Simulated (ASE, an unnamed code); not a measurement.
## H15W3C3S4N3 (P-1) (56 atoms): a reference run and its variants

The cell holds 56 atoms: 30 H, 6 W, 6 C, 8 S and 6 N. Its edges and angles: a = 9.085 Å, b = 9.160 Å, c = 9.566 Å, α = 103.7°, β = 116.6°, γ = 106.3°. It derives from H15W3C3S4N3 (P-1), repeated 1×1×1. H15W3C3S4N3, space group P-1, structure from the Crystallography Open Database, 1 x 1 x 1 conventional cells; positions as listed; bonds to H set to neutron lengths (C-H 1.089, N-H 1.015, O-H 0.983, B-H 1.19 Å) where the listed ones are shorter.

Geometry: as in the input.

Reference run: Kohn-Sham DFT, PBE+D4, PAW (set soft_2), plane waves (unnamed code), cutoff 420 eV, k-mesh 2×2×2, gaussian smearing of 0.025 eV.

```
r.m.s. force component                           : 0.2201 eV/Å
pressure                                         : 1.484 GPa
gap (highest filled to lowest empty level) : 0.5303 eV
SCF cycles                                       : 11
time                                             : 21 s on 4 threads of Intel Xeon Platinum 8488C (Sapphire Rapids), shared host
```

**Question.** The same geometry is run again with each of these changes. How far do the results move, and how long does each run take?
- support functions medium
- functional RPBE+D4
- spin polarised
- dispersion off
- cutoff 250 eV
- own harder PAW set (870 eV)
- support functions high
- Γ point alone

Each row is set against the plane-wave reference (Kohn-Sham DFT, PBE+D4, PAW (set soft_2), plane waves; r.m.s. force component 0.220 eV/Å). Energies are set beside the reference only for runs with its functional, potentials and electron count. The program adds a Pulay correction for the finite basis to its stress, so pressure follows the cutoff otherwise than in a code without one. Times are for 4 threads of Intel Xeon Platinum 8488C (Sapphire Rapids), shared host. The reference's time includes the DOS and grids, which some other runs skip.

```tsv
run	Δ force, r.m.s. (meV/Å)	share of r.m.s. force (%)	Δ energy (meV/atom)	Δ pressure (GPa)	Δ gap (eV)	cycles	time	host memory (GiB)
reference	-	-	-	-	-	11	21 s	2.5
support functions medium	6.71	3.05	-3.03	-0.0251	0.001	13	70 s	1.4
functional RPBE+D4	63.7	29.0	-	-0.159	0.0147	11	15 s	2.5
spin polarised §	0.02	0.0092	0	-1.0e-4	0	16	25 s	3.0
dispersion off	11.1	5.06	-	1.74	0	11	14 s	2.5
cutoff 250 eV	194	88.3	280	1.08	-0.0014	11	7.5 s	1.4
own harder PAW set (870 eV)	9.66	4.39	-	0.0322	0.002	13	78 s	5.7
support functions high	6.26	2.84	-3.07	-0.0368	1.0e-4	17	3 min	2.6
Γ point alone	31.7	14.4	4.14	0.0237	0.0785	11	3.4 s	0.77
```

§ No starting moments were typed, so this run doesn't test for magnetism.

Among the changes of functional, dispersion, potentials or spin set against this reference that can be judged, functional RPBE+D4 moves the forces most, by 64 meV/Å r.m.s. (29 %). Left aside here: spin polarised (0.02 meV/Å). Among numerical settings the force difference runs from 6.3 meV/Å (support functions high) to 194 meV/Å (cutoff 250 eV). At 56 atoms the fastest of the runs at a preset level, support functions medium, takes roughly 3.3 times the time of plane waves (whose run also made extra analyses, so the like-for-like ratio is larger), in 13 SCF cycles against 11. Differences between support functions and plane waves include what basis error the plane-wave run still has. The main run has no spin polarisation, so moments on W can't form in it, and no Hubbard term.

[Logs are printed without paths, hosts, clocks, repeated set-up lines and the standing remarks that a program may print on its own settings, such as how far it seeks lower states.]

[Hosts, paths, dates, database ids (printed as entryN), source tags and the programs' standing remarks are cut or masked in the printed files.]
